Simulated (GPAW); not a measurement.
# Energy-loss spectra of SnSe2 at finite momentum

What would EELS show for SnSe2 at finite q?

Main program and level: GPAW 26.7.0; DFT, RPBE, plane-wave PAW (GPAW data sets), scalar-relativistic, RPA, finite momentum transfer.

Most raw output is cut from this account.

**1. Starting point**

Symmetry: P-3m1, No. 164, trigonal system. The conventional cell has a = 3.811 Å, b = 3.811 Å, c = 6.136 Å, α = 90.00°, β = 90.00°, γ = 120.00°. Nearest to Sn lie 6 Se at 2.68 Å. Se has 3 Sn at 2.68 Å nearest. Farther neighbours and most contacts between anions are not listed.

**2. Ground state**

First the ground state: is it a metal or has it a gap?

This step: DFT, RPBE, plane-wave PAW (GPAW data sets), scalar-relativistic, ground state (GPAW 26.7.0).

Contents of gs.py:

```python
from ase import Atoms
from ase.dft.bandgap import bandgap
from gpaw import GPAW, PW, FermiDirac

atoms = Atoms(['Sn', 'Se', 'Se'],
              cell=[[3.81100000, 0.00000000, 0.00000000],
                    [-1.90550000, 3.30042281, 0.00000000],
                    [0.00000000, 0.00000000, 6.13600000]],
              scaled_positions=[[0.00000000, 0.00000000, 0.00000000],
                                [0.66666667, 0.33333333, 0.75100000],
                                [0.33333333, 0.66666667, 0.24900000]],
              pbc=[True, True, True])
atoms.calc = GPAW(mode=PW(450), xc='RPBE', kpts={'size': (7, 7, 4), 'gamma': True},
                  occupations=FermiDirac(0.05), maxiter=150, txt='gs.txt')
print('energy (eV)', atoms.get_potential_energy())
print('Fermi level (eV)', atoms.calc.get_fermi_level())
print('valence electrons', atoms.calc.get_number_of_electrons())
print('gap (eV)', bandgap(atoms.calc, output=None)[0])
print('direct gap (eV)', bandgap(atoms.calc, direct=True, output=None)[0])
atoms.calc.write('gs.gpw')
```

The run is started by

```sh
$ OMP_NUM_THREADS=1 python gs.py
```

It took 20 s on 1 thread of Arm Neoverse V2, shared host; peak memory 0.18 GiB.

Numbers from this step:

| Quantity | Value |
| --- | --- |
| energy | -10.86 eV |
| Fermi energy | 5.688 eV |
| gap on the k-mesh | 0.8953 eV |
| direct gap on the mesh | 1.235 eV |
| electrons | 26 |

There is a gap, 0.90 eV on this mesh (points off the mesh can give less).

**3. Bands for the response**

The response needs many more empty bands than the density does.

This step: DFT, RPBE, plane-wave PAW (GPAW data sets), scalar-relativistic, bands at fixed density (GPAW 26.7.0).

Contents of nscf.py:

```python
from ase.dft.bandgap import bandgap
from gpaw import GPAW, FermiDirac

calc = GPAW('gs.gpw').fixed_density(kpts={'size': (12, 12, 6), 'gamma': True}, nbands=57, convergence={'bands': 51},
                                    occupations=FermiDirac(0.001), txt='nscf.txt')
print('gap (eV)', bandgap(calc, output=None)[0])
print('direct gap (eV)', bandgap(calc, direct=True, output=None)[0])
print('top band over the Fermi level (eV)', min(calc.get_eigenvalues(kpt=k)[50] for k in range(len(calc.get_ibz_k_points()))) - calc.get_fermi_level())
calc.write('full.gpw', mode='all')
```

The run is started by

```sh
$ OMP_NUM_THREADS=1 python nscf.py
```

The job ended after 6.8 min (1 thread; peak memory 0.62 GiB).

Numbers from this step:

| Property | Result |
| --- | --- |
| gap on the k-mesh | 0.8129 eV |

**4. Loss at finite momentum**

At finite momentum transfer the loss function −Im 1/ε shows plasmons and single-particle transitions.

This step: DFT, RPBE, plane-wave PAW (GPAW data sets), scalar-relativistic, RPA, finite momentum transfer (GPAW 26.7.0).

Contents of eels.py:

```python
import numpy as np
from gpaw.response.df import DielectricFunction

df = DielectricFunction('full.gpw', frequencies={'type': 'nonlinear', 'domega0': 0.03, 'omega2': 8},
                        ecut=80,
                        eta=0.1,
                        nbands=51,
                        txt='df.txt')
for i, q_c in enumerate([[0.0000000000, 0.0000000000, 0.1666666667], [0.0000000000, 0.0000000000, 0.3333333333], [0.0000000000, 0.0000000000, 0.5000000000]]):
    df.get_eels_spectrum(xc='RPA', q_c=np.array(q_c), filename=f'eels_{i}.csv')
```

The run is started by

```sh
$ OMP_NUM_THREADS=1 python eels.py
```

Run time: 1.9 min. Hardware: 1 thread; peak memory 0.59 GiB.

Numbers from this step:

```
centre of weight of the strongest loss peak in the window : 18.41 eV
```

The momentum lies along (0.00, 0.00, 1.00); shown as far as the bands summed reach, 29 eV; sum at mesh points, not converged in k. Loss function −Im 1/ε(q,E) against energy loss; read off at these points:

| energy loss (eV) | q = 0.17 Å⁻¹ | q = 0.34 Å⁻¹ | q = 0.51 Å⁻¹ |
| --- | --- | --- | --- |
| 0.0 | 0 | 0 | 0 |
| 1.0 | 0.00382 | 0.00317 | 0.00270 |
| 2.0 | 0.0743 | 0.0631 | 0.0462 |
| 3.0 | 0.179 | 0.140 | 0.101 |
| 4.0 | 0.0479 | 0.0519 | 0.0711 |
| 5.0 | 0.0666 | 0.0744 | 0.0719 |
| 6.0 | 0.125 | 0.105 | 0.0841 |
| 7.0 | 0.182 | 0.193 | 0.182 |
| 8.0 | 0.224 | 0.161 | 0.132 |
| 9.0 | 0.152 | 0.162 | 0.137 |
| 10.0 | 0.180 | 0.190 | 0.175 |
| 11.0 | 0.232 | 0.234 | 0.232 |
| 12.0 | 0.253 | 0.264 | 0.282 |
| 13.0 | 0.369 | 0.364 | 0.356 |
| 14.0 | 0.623 | 0.608 | 0.535 |
| 15.0 | 0.880 | 0.775 | 0.671 |
| 16.0 | 1.32 | 1.15 | 0.997 |
| 17.0 | 2.00 | 1.76 | 1.46 |
| 18.0 | 2.85 | 2.52 | 2.05 |
| 18.5 | 2.86 | 2.83 | 2.28 |
| 18.7 | 2.99 | 2.69 | 2.20 |
| 19.0 | 2.72 | 2.64 | 2.53 |
| 20.0 | 1.86 | 1.82 | 1.79 |
| 21.0 | 1.27 | 1.35 | 1.43 |
| 22.0 | 0.809 | 0.883 | 1.08 |
| 23.0 | 0.597 | 0.706 | 0.926 |
| 24.0 | 0.499 | 0.581 | 0.757 |
| 25.0 | 0.528 | 0.573 | 0.674 |
| 26.0 | 0.628 | 0.665 | 0.764 |
| 27.0 | 0.676 | 0.716 | 0.809 |
| 28.0 | 0.660 | 0.673 | 0.724 |
| 28.4 | 0.710 | 0.715 | 0.730 |
| 29.0 | 0.448 | 0.471 | 0.482 |

The loss function −Im 1/ε(q,E) (q = 0.17 Å⁻¹) has its highest peak at 18.7 eV.

**5. Loss with ALDA**

The adiabatic LDA kernel adds short-range exchange and correlation to the response; in crystals it binds no excitons.

This step: DFT, RPBE, plane-wave PAW (GPAW data sets), scalar-relativistic, linear-response TDDFT with the ALDA kernel, finite momentum transfer (GPAW 26.7.0).

Contents of eels.py:

```python
import numpy as np
from gpaw.response.df import DielectricFunction

df = DielectricFunction('full.gpw', frequencies={'type': 'nonlinear', 'domega0': 0.03, 'omega2': 8},
                        ecut=80,
                        eta=0.1,
                        nbands=51,
                        txt='df.txt')
for i, q_c in enumerate([[0.0000000000, 0.0000000000, 0.3333333333], [0.0000000000, 0.0000000000, 0.5000000000]]):
    df.get_eels_spectrum(xc='ALDA', q_c=np.array(q_c), filename=f'eels_{i}.csv')
```

The run is started by

```sh
$ OMP_NUM_THREADS=1 python eels.py
```

Run time: 79 s. Hardware: 1 thread; peak memory 1.4 GiB.

Numbers from this step:

| Quantity | Value |
| --- | --- |
| centre of weight of the strongest loss peak in the window | 18.54 eV |

The momentum lies along (0.00, 0.00, 1.00); shown as far as the bands summed reach, 29 eV; sum at mesh points, not converged in k. The loss function −Im 1/ε(q,E) by energy loss; read off at these points:

```csv
energy loss (eV),q = 0.34 Å⁻¹,q = 0.51 Å⁻¹
0.0,0,0
1.0,0.00307,0.00267
2.0,0.0620,0.0464
3.0,0.127,0.0941
4.0,0.0473,0.0667
5.0,0.0729,0.0718
6.0,0.103,0.0860
7.0,0.187,0.181
8.0,0.157,0.133
9.0,0.160,0.139
10.0,0.187,0.181
11.0,0.233,0.246
12.0,0.267,0.294
13.0,0.369,0.370
14.0,0.618,0.561
15.0,0.778,0.702
16.0,1.22,1.08
17.0,1.91,1.60
18.0,2.76,2.25
18.5,3.05,2.40
19.0,2.71,2.62
20.0,1.93,1.93
21.0,1.40,1.49
22.0,0.906,1.13
23.0,0.725,0.936
24.0,0.577,0.732
25.0,0.542,0.662
26.0,0.663,0.734
27.0,0.715,0.763
28.0,0.658,0.682
29.0,0.409,0.407
```

The loss function −Im 1/ε(q,E) (q = 0.34 Å⁻¹) has its highest peak at 18.5 eV.

**6. Outcome**

```yaml
centre_of_weight_of_the_strongest_loss_peak_in_the_window: 18.4 eV
centre_of_weight_of_the_strongest_loss_peak_in_the_window: 18.5 eV
```

In words: At q = 0.17 Å⁻¹ the loss function has distinct maxima near 2.8 eV, 18.7 eV and 28.3 eV. Loss at finite momentum: the centre of weight of the main loss peak, taken over the points above half height, moves from 18.4 eV at q = 0.17 Å⁻¹ to 18.9 eV at 0.51 Å⁻¹. Heights and fine structure depend on the k-mesh and the broadening typed. The window ends at 29 eV, and stronger loss can lie above it. Excitons are missing, and the RPBE gap shifts the onset of loss.

[Machine, clock and banner lines and Python warnings are left out of the logs.]

[Logs are printed without paths, hosts, clocks, repeated set-up lines and the standing remarks that a program may print on its own settings, such as how far it seeks lower states.]

[Hosts, paths, dates, database ids (printed as entryN), source tags and the programs' standing remarks are cut or masked in the printed files.]
